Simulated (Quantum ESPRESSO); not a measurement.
# Monolayer H-MoTe2: surface electronic structure, part 5 of 10

Wanted: the bands by layer, the work function or ionisation potential, and valence spectra of monolayer H-MoTe2.

Measurements to set the runs against:
- Band energy, valence band maximum at K minus valence band top at Gamma: 0.615 eV (ARPES (He I, 21.2 eV); pristine exfoliated monolayer, measured at 30-40 K). “Direct Measurement of the Electronic Structure and band gap nature of atomic-layer-thick 2H-MoTe2”, 2020, arxiv:2001.05894.
- Spin–orbit splitting, valence band spin splitting at K: 212 meV (ARPES, Gaussian fit of EDC; pristine exfoliated monolayer, measured at 30-40 K). “Direct Measurement of the Electronic Structure and band gap nature of atomic-layer-thick 2H-MoTe2”, 2020, arxiv:2001.05894.

Quantum ESPRESSO 7.5; DFT, PBE, plane waves, ultrasoft GBRV pseudopotentials, scalar-relativistic (the session's first sound run).

So far, gap on the k-mesh (eV): step 2 (the crystal that the slab is cut from: self-consistent run) 0.704.

## Step 6: Self-consistent run

The self-consistent run comes first.

scf.in

```
&control
  calculation = 'scf'
  prefix = 'pes'
  outdir = './tmp'
  pseudo_dir = './pp'
  tprnfor = .true.
/
&system
  ibrav = 0
  nat = 3
  ntyp = 2
  ecutwfc = 40.0
  ecutrho = 200.0
  occupations = 'smearing'
  nbnd = 21
  smearing = 'fd'
  degauss = 0.00147
/
&electrons
  conv_thr = 3e-09
  mixing_beta = 0.3
  electron_maxstep = 120
  mixing_mode = 'local-TF'
/
ATOMIC_SPECIES
Te 127.6000 te_pbe_v1.uspp.F.UPF
Mo 95.9500 mo_pbe_v1.uspp.F.UPF
CELL_PARAMETERS angstrom
 3.518199740 0.000000000 0.000000000
 -1.759099870 3.046848930 0.000000000
 0.000000000 0.000000000 18.605186640
ATOMIC_POSITIONS crystal
Te 0.666666670 0.333333330 0.597806720
Mo 0.333333330 0.666666670 0.500000000
Te 0.666666670 0.333333330 0.402193280
K_POINTS automatic
12 12 1 0 0 0
```

Started as:

```console
$ OMP_NUM_THREADS=1 mpirun -n 8 pw.x -nk 8 -in scf.in > scf.out
```

The log of the run:

```text
[banner, memory and clock lines left out]
Program PWSCF v.7.5 starts

          URL

     Message from routine setup:
     using ibrav=0 with symmetry is DISCOURAGED, use correct ibrav instead

     G-vector sticks info

     bravais-lattice index     =            0
     lattice parameter (alat)  =       6.6484  a.u.
     unit-cell volume          =    1345.8667 (a.u.)^3
     number of atoms/cell      =            3
     number of atomic types    =            2
     number of electrons       =        26.00
     number of Kohn-Sham states=           21
     kinetic-energy cutoff     =      40.0000  Ry
     charge density cutoff     =     200.0000  Ry
     scf convergence threshold =      3.0E-09
     mixing beta               =       0.3000
     number of iterations used =            8  local-TF  mixing
     Exchange-correlation= SLA  PW   PBE  PBE
                           (   1   4   3   4   0   0   0)

     celldm(1)=   6.648434  celldm(2)=   0.000000  celldm(3)=   0.000000
     celldm(4)=   0.000000  celldm(5)=   0.000000  celldm(6)=   0.000000

     crystal axes: (cart. coord. in units of alat)
               a(1) = (   1.000000   0.000000   0.000000 )
               a(2) = (  -0.500000   0.866025   0.000000 )
               a(3) = (   0.000000   0.000000   5.288269 )

     reciprocal axes: (cart. coord. in units 2 pi/alat)
               b(1) = (  1.000000  0.577351 -0.000000 )
               b(2) = (  0.000000  1.154701  0.000000 )
               b(3) = (  0.000000 -0.000000  0.189098 )

     PseudoPot. # 1 for Te read from file:
     ./pp/te_pbe_v1.uspp.F.UPF
     Pseudo is Ultrasoft + core correction, Zval =  6.0
     Generated by new atomic code, or converted to UPF format
     Using radial grid of  891 points,  5 beta functions with:
                l(1) =   0
                l(2) =   0
                l(3) =   1
                l(4) =   1
                l(5) =   2
     Q(r) pseudized with  6 coefficients,  rinner =    1.800   1.800   1.800
                                                       1.800   1.800

     PseudoPot. # 2 for Mo read from file:
     ./pp/mo_pbe_v1.uspp.F.UPF
     Pseudo is Ultrasoft + core correction, Zval = 14.0
     Generated by new atomic code, or converted to UPF format
     Using radial grid of  889 points,  6 beta functions with:
                l(1) =   0
                l(2) =   0
                l(3) =   1
                l(4) =   1
                l(5) =   2
                l(6) =   2
     Q(r) pseudized with  6 coefficients,  rinner =    1.000   1.000   1.000
                                                       1.000   1.000

     atomic species   valence    mass     pseudopotential
     Te                6.00   127.60000     Te( 1.00)
     Mo               14.00    95.95000     Mo( 1.00)

     12 Sym. Ops. (no inversion) found

   Cartesian axes

     site n.     atom                  positions (alat units)
         1        Te     tau(   1) = (   0.5000000   0.2886750   3.1613627  )
         2        Mo     tau(   2) = (  -0.0000000   0.5773500   2.6441345  )
         3        Te     tau(   3) = (   0.5000000   0.2886750   2.1269063  )

     number of k points=    19  Fermi-Dirac smearing, width (Ry)=  0.0015
                       cart. coord. in units 2pi/alat
        k(    1) = (   0.0000000   0.0000000   0.0000000), wk =   0.0138889
        k(    2) = (   0.0000000   0.0962251   0.0000000), wk =   0.0833333
        k(    3) = (   0.0000000   0.1924502   0.0000000), wk =   0.0833333
        k(    4) = (   0.0000000   0.2886753   0.0000000), wk =   0.0833333
        k(    5) = (   0.0000000   0.3849004   0.0000000), wk =   0.0833333
        k(    6) = (   0.0000000   0.4811254   0.0000000), wk =   0.0833333
        k(    7) = (   0.0000000  -0.5773505   0.0000000), wk =   0.0416667
        k(    8) = (   0.0833333   0.1443376   0.0000000), wk =   0.0833333
        k(    9) = (   0.0833333   0.2405627   0.0000000), wk =   0.1666667
        k(   10) = (   0.0833333   0.3367878   0.0000000), wk =   0.1666667
        k(   11) = (   0.0833333   0.4330129   0.0000000), wk =   0.1666667
        k(   12) = (   0.0833333   0.5292380   0.0000000), wk =   0.1666667
        k(   13) = (   0.1666667   0.2886753   0.0000000), wk =   0.0833333
        k(   14) = (   0.1666667   0.3849004   0.0000000), wk =   0.1666667
        k(   15) = (   0.1666667   0.4811254   0.0000000), wk =   0.1666667
        k(   16) = (   0.1666667   0.5773505   0.0000000), wk =   0.0833333
        k(   17) = (   0.2500000   0.4330129   0.0000000), wk =   0.0833333
        k(   18) = (   0.2500000   0.5292380   0.0000000), wk =   0.1666667
        k(   19) = (   0.3333333   0.5773505   0.0000000), wk =   0.0277778

     Dense  grid:    64137 G-vectors     FFT dimensions: (  30,  30, 160)

     Smooth grid:    46179 G-vectors     FFT dimensions: (  27,  27, 144)

     Initial potential from superposition of free atoms

     starting charge      25.9985, renormalised to      26.0000

     negative rho (up, down):  2.222E-03 0.000E+00
     Starting wfcs are   21 randomized atomic wfcs

     per-process dynamical memory:    47.3 Mb

     Self-consistent Calculation

     iteration #  1     ecut=    40.00 Ry     beta= 0.30
     Davidson diagonalization with overlap
     ethr =  1.00E-02,  avg # of iterations =  6.4

     negative rho (up, down):  1.052E-03 0.000E+00

     total energy              =    -192.40708791 Ry
     estimated scf accuracy    <       0.62486373 Ry

     iteration #  2     ecut=    40.00 Ry     beta= 0.30
     Davidson diagonalization with overlap
     ethr =  2.40E-03,  avg # of iterations =  1.0

     negative rho (up, down):  2.665E-04 0.000E+00

     total energy              =    -192.38522412 Ry
     estimated scf accuracy    <       0.23038531 Ry

     iteration #  3     ecut=    40.00 Ry     beta= 0.30
     Davidson diagonalization with overlap
     ethr =  8.86E-04,  avg # of iterations =  1.7

     negative rho (up, down):  6.236E-05 0.000E+00

     total energy              =    -192.38683576 Ry
     estimated scf accuracy    <       0.04056611 Ry

     iteration #  4     ecut=    40.00 Ry     beta= 0.30
     Davidson diagonalization with overlap
     ethr =  1.56E-04,  avg # of iterations =  5.9

     negative rho (up, down):  2.705E-05 0.000E+00

     total energy              =    -192.38647124 Ry
     estimated scf accuracy    <       0.00938837 Ry

     iteration #  5     ecut=    40.00 Ry     beta= 0.30
     Davidson diagonalization with overlap
     ethr =  3.61E-05,  avg # of iterations =  4.1

     negative rho (up, down):  3.159E-05 0.000E+00

[...]
estimated scf accuracy    <       0.00156384 Ry

     iteration #  8     ecut=    40.00 Ry     beta= 0.30
     Davidson diagonalization with overlap
     ethr =  6.01E-06,  avg # of iterations =  4.3

     negative rho (up, down):  1.552E-03 0.000E+00

     total energy              =    -192.38713925 Ry
     estimated scf accuracy    <       0.00065363 Ry

     iteration #  9     ecut=    40.00 Ry     beta= 0.30
     Davidson diagonalization with overlap
     ethr =  2.51E-06,  avg # of iterations =  3.2

     negative rho (up, down):  2.502E-03 0.000E+00

     total energy              =    -192.38725717 Ry
     estimated scf accuracy    <       0.00026170 Ry

     iteration # 10     ecut=    40.00 Ry     beta= 0.30
     Davidson diagonalization with overlap
     ethr =  1.01E-06,  avg # of iterations =  6.1

     negative rho (up, down):  2.252E-03 0.000E+00

     total energy              =    -192.38729043 Ry
     estimated scf accuracy    <       0.00002602 Ry

     iteration # 11     ecut=    40.00 Ry     beta= 0.30
     Davidson diagonalization with overlap
     ethr =  1.00E-07,  avg # of iterations =  2.0

     negative rho (up, down):  2.184E-03 0.000E+00

     total energy              =    -192.38729772 Ry
     estimated scf accuracy    <       0.00000495 Ry

     iteration # 12     ecut=    40.00 Ry     beta= 0.30
     Davidson diagonalization with overlap
     ethr =  1.90E-08,  avg # of iterations =  1.6

     negative rho (up, down):  2.202E-03 0.000E+00

     total energy              =    -192.38729756 Ry
     estimated scf accuracy    <       0.00000164 Ry

     iteration # 13     ecut=    40.00 Ry     beta= 0.30
     Davidson diagonalization with overlap
     ethr =  6.32E-09,  avg # of iterations =  1.8

     negative rho (up, down):  2.214E-03 0.000E+00

     total energy              =    -192.38729771 Ry
     estimated scf accuracy    <       0.00000030 Ry

     iteration # 14     ecut=    40.00 Ry     beta= 0.30
     Davidson diagonalization with overlap
     ethr =  1.16E-09,  avg # of iterations =  2.1

     negative rho (up, down):  2.219E-03 0.000E+00

     total energy              =    -192.38729780 Ry
     estimated scf accuracy    <       0.00000002 Ry

     iteration # 15     ecut=    40.00 Ry     beta= 0.30
     Davidson diagonalization with overlap
     ethr =  7.64E-11,  avg # of iterations =  3.4

     negative rho (up, down):  2.217E-03 0.000E+00

     total energy              =    -192.38729780 Ry
     estimated scf accuracy    <          7.2E-09 Ry

     iteration # 16     ecut=    40.00 Ry     beta= 0.30
     Davidson diagonalization with overlap
     ethr =  2.75E-11,  avg # of iterations =  2.0

     negative rho (up, down):  2.218E-03 0.000E+00

     End of self-consistent calculation

          k = 0.0000 0.0000 0.0000 (  5771 PWs)   bands (ev):

   -59.9929 -34.1558 -34.0171 -34.0171 -11.9554 -11.0443  -4.3144  -1.1343
    -0.8710  -0.8710  -0.0994  -0.0994   0.1855   3.8581   3.8581   4.1128
     4.1128   4.5487   5.0161   5.5836   7.0708

          k = 0.0000 0.0962 0.0000 (  5783 PWs)   bands (ev):

   -59.9922 -34.1540 -34.0258 -34.0191 -11.8580 -10.9752  -4.2070  -1.2902
    -1.0934  -0.7907  -0.2313  -0.0535   0.1840   3.4505   3.5342   3.9012
     3.9406   4.6992   5.1361   5.7401   7.3882

          k = 0.0000 0.1925 0.0000 (  5771 PWs)   bands (ev):

   -59.9905 -34.1490 -34.0495 -34.0247 -11.5750 -10.7750  -3.9100  -1.6879
    -1.6709  -0.5636  -0.5526  -0.1510   0.1217   2.6633   2.9240   3.4210
     4.1144   5.0215   5.4806   6.0529   7.7012

          k = 0.0000 0.2887 0.0000 (  5742 PWs)   bands (ev):

   -59.9881 -34.1423 -34.0816 -34.0323 -11.1369 -10.4677  -3.5422  -2.4764
    -2.2593  -0.9265  -0.5101  -0.2338  -0.0887   2.1861   2.9112   2.9426
     4.2635   5.5199   6.0203   6.4895   7.6031

          k = 0.0000 0.3849 0.0000 (  5738 PWs)   bands (ev):

   -59.9857 -34.1355 -34.1136 -34.0399 -10.6103 -10.1061  -3.7376  -3.0126
    -2.8126  -1.2495  -0.8122  -0.2609   0.1186   2.1645   2.5137   3.3400
     4.3440   6.1183   6.4545   6.6067   7.0878

          k = 0.0000 0.4811 0.0000 (  5742 PWs)   bands (ev):

   -59.9839 -34.1369 -34.1305 -34.0454 -10.1307  -9.7900  -4.4422  -3.6604
    -2.6718  -1.4625  -0.9557  -0.1634   0.3861   2.2868   2.3481   3.7728
     4.3728   5.1818   6.5941   6.8672   7.4595

          k = 0.0000-0.5774 0.0000 (  5770 PWs)   bands (ev):

   -59.9833 -34.1454 -34.1287 -34.0475  -9.9227  -9.6586  -4.7532  -3.9168
    -2.6302  -1.5364  -0.9948  -0.0394   0.4835   2.2198   2.4858   3.9585
     4.3783   4.6293   6.5700   7.2228   7.3757

          k = 0.0833 0.1443 0.0000 (  5773 PWs)   bands (ev):

   -59.9910 -34.1506 -34.0415 -34.0234 -11.6677 -10.8404  -4.0038  -1.5287
    -1.4882  -0.6525  -0.5723   0.0188   0.1554   2.9103   2.9877   3.4808
     4.0579   4.9236   5.3713   5.9694   7.6041

          k = 0.0833 0.2406 0.0000 (  5750 PWs)   bands (ev):

[...]
4.1746   5.3404   5.8224   6.3609   7.9884

          k = 0.0833 0.3368 0.0000 (  5726 PWs)   bands (ev):

[...]
4.2213   5.9293   6.4338   6.8948   7.2549

          k = 0.0833 0.4330 0.0000 (  5749 PWs)   bands (ev):

[...]
4.1983   5.8749   6.7051   6.9751   7.5741

          k = 0.0833 0.5292 0.0000 (  5753 PWs)   bands (ev):

[...]
4.1192   4.9091   7.1845   7.4159   7.7005

          k = 0.1667 0.2887 0.0000 (  5739 PWs)   bands (ev):

[...]
4.1700   5.8573   6.3580   6.8579   7.8313

          k = 0.1667 0.3849 0.0000 (  5751 PWs)   bands (ev):

[...]
4.1967   6.4620   6.8423   6.9921   7.5045

          k = 0.1667 0.4811 0.0000 (  5748 PWs)   bands (ev):

[...]
4.3114   5.5647   7.4063   7.4399   8.0087

          k = 0.1667 0.5774 0.0000 (  5752 PWs)   bands (ev):

   -59.9827 -34.1350 -34.1271 -34.0672  -9.7857  -9.5505  -4.4201  -3.8473
    -2.5531  -1.9898  -1.4074  -0.9723   0.5617   2.1732   2.7794   3.0717
     4.3891   5.0174   7.5464   7.7784   8.1783

          k = 0.2500 0.4330 0.0000 (  5759 PWs)   bands (ev):

   -59.9833 -34.1287 -34.1218 -34.0713  -9.9847  -9.6735  -3.9174  -3.4676
    -2.4044  -2.2141  -1.9681  -0.7495   0.4383   2.1666   2.5827   2.7128
     4.4079   6.1248   7.0811   7.5162   7.5920

          k = 0.2500 0.5292 0.0000 (  5745 PWs)   bands (ev):

   -59.9824 -34.1262 -34.1236 -34.0840  -9.7061  -9.4855  -4.0265  -3.7858
    -2.6463  -2.2406  -2.1353  -0.9922   0.6243   2.0504   2.6306   3.0061
     4.6552   5.4807   6.6662   7.7813   8.4041

          k = 0.3333 0.5774 0.0000 (  5775 PWs)   bands (ev):

   -59.9821 -34.1253 -34.1144 -34.0986  -9.6056  -9.4138  -3.8487  -3.7188
    -3.1411  -2.3145  -2.2131  -1.0751   0.7498   1.9059   2.4892   3.2827
     4.8269   5.7956   5.7958   8.0035   9.0506

     the Fermi energy is     1.3840 ev

!    total energy              =    -192.38729780 Ry
     estimated scf accuracy    <          2.8E-10 Ry
     smearing contrib. (-TS)   =      -0.00000000 Ry
     internal energy E=F+TS    =    -192.38729780 Ry

     The total energy is F=E-TS. E is the sum of the following terms:
     one-electron contribution =    -772.74113602 Ry
     hartree contribution      =     388.11381472 Ry
     xc contribution           =     -48.32116458 Ry
     ewald contribution        =     240.56118807 Ry

     convergence has been achieved in  16 iterations

     negative rho (up, down):  2.218E-03 0.000E+00

     Forces acting on atoms (cartesian axes, Ry/au):

     atom    1 type  1   force =    -0.00000000   -0.00000000    0.00560140
     atom    2 type  2   force =    -0.00000000   -0.00000000    0.00000000
     atom    3 type  1   force =     0.00000000   -0.00000000   -0.00560140

     Total force =     0.007922     Total SCF correction =     0.000015

     XML data file, charge density, pseudopotentials, collected wavefunctions

                                        0.00s GPU  (     223 calls)
```

It took 18 s on 8 MPI ranks of Arm Neoverse V1, shared host.

Numbers from this step:

```yaml
free_energy: -2617.5625 eV
gap_on_the_k_mesh: 1.156 eV
```

## Step 7: Planar potential and vacuum level

pp.x writes the bare plus Hartree potential and average.x takes its planar mean, whose flat part in the vacuum is the vacuum level.

pp.in

```
&inputpp
  prefix = 'pes'
  outdir = './tmp'
  filplot = 'v.dat'
  plot_num = 11
/
```

average.in

```
1
v.dat
1.0
400
3
3.779
```

Started as:

```console
$ OMP_NUM_THREADS=1 pp.x -in pp.in > pp.out
$ OMP_NUM_THREADS=1 average.x < average.in > average.out
```

The log of the run:

```text
[banner, memory and clock lines left out]
Program POST-PROC v.7.5 starts

          URL

     ./tmp/pes.save/

     IMPORTANT: XC functional enforced from input :
     Exchange-correlation= PBE
                           (   1   4   3   4   0   0   0)
     Any further DFT definition will be discarded
     Please, verify this is what you really want

     G-vector sticks info

     negative rho (up, down):  2.218E-03 0.000E+00

     Calling punch_plot, plot_num =  11
     Writing data to file  v.dat
     Message from routine chdens:
     namelist plot not found or invalid, exiting
```

Run time: 1.9 s. Hardware: 1 MPI rank.

Numbers from this step:

```
ionisation potential, upper face                                    : 4.799 eV
upper vacuum level less the lowest empty level (Kohn–Sham affinity) : 3.643 eV
ionisation potential, lower face                                    : 4.799 eV
```

From the valence-band maximum. Planar mean, electrostatic potential against z:

| z (Å) | planar mean, electrostatic potential (eV) |
| --- | --- |
| 0.0 | 4.80 |
| 0.5 | 4.80 |
| 1.0 | 4.80 |
| 1.5 | 4.80 |
| 2.0 | 4.80 |
| 2.5 | 4.80 |
| 3.0 | 4.80 |
| 3.5 | 4.80 |
| 4.0 | 4.79 |
| 4.5 | 4.78 |
| 5.0 | 4.73 |
| 5.5 | 4.53 |
| 6.0 | 3.72 |
| 6.5 | 0.874 |
| 7.0 | 11.0 |
| 7.5 | 21.9 |
| 8.0 | 8.89 |
| 8.5 | -4.36 |
| 9.0 | -16.5 |
| 9.5 | -19.2 |
| 10.0 | -5.79 |
| 10.5 | 4.73 |
| 11.0 | 21.0 |
| 11.5 | 14.8 |
| 12.0 | 0.891 |
| 12.5 | 3.36 |
| 13.0 | 4.44 |
| 13.5 | 4.71 |
| 14.0 | 4.78 |
| 14.5 | 4.79 |
| 15.0 | 4.80 |
| 15.5 | 4.80 |
| 16.0 | 4.80 |
| 16.5 | 4.80 |
| 17.0 | 4.80 |
| 17.5 | 4.80 |
| 18.0 | 4.80 |
| 18.5 | 4.80 |

(Continued in part 6 of 10.)

[Logs are printed without paths, hosts, clocks, repeated set-up lines and the standing remarks that a program may print on its own settings, such as how far it seeks lower states.]

[Hosts, paths, dates, database ids (printed as entryN), source tags and the programs' standing remarks are cut or masked in the printed files.]

[Maps of the electrostatic potential energy from the unnamed code leave out the sawtooth potential of an applied field or a dipole correction, so their vacuum need not be flat; work functions include it.]
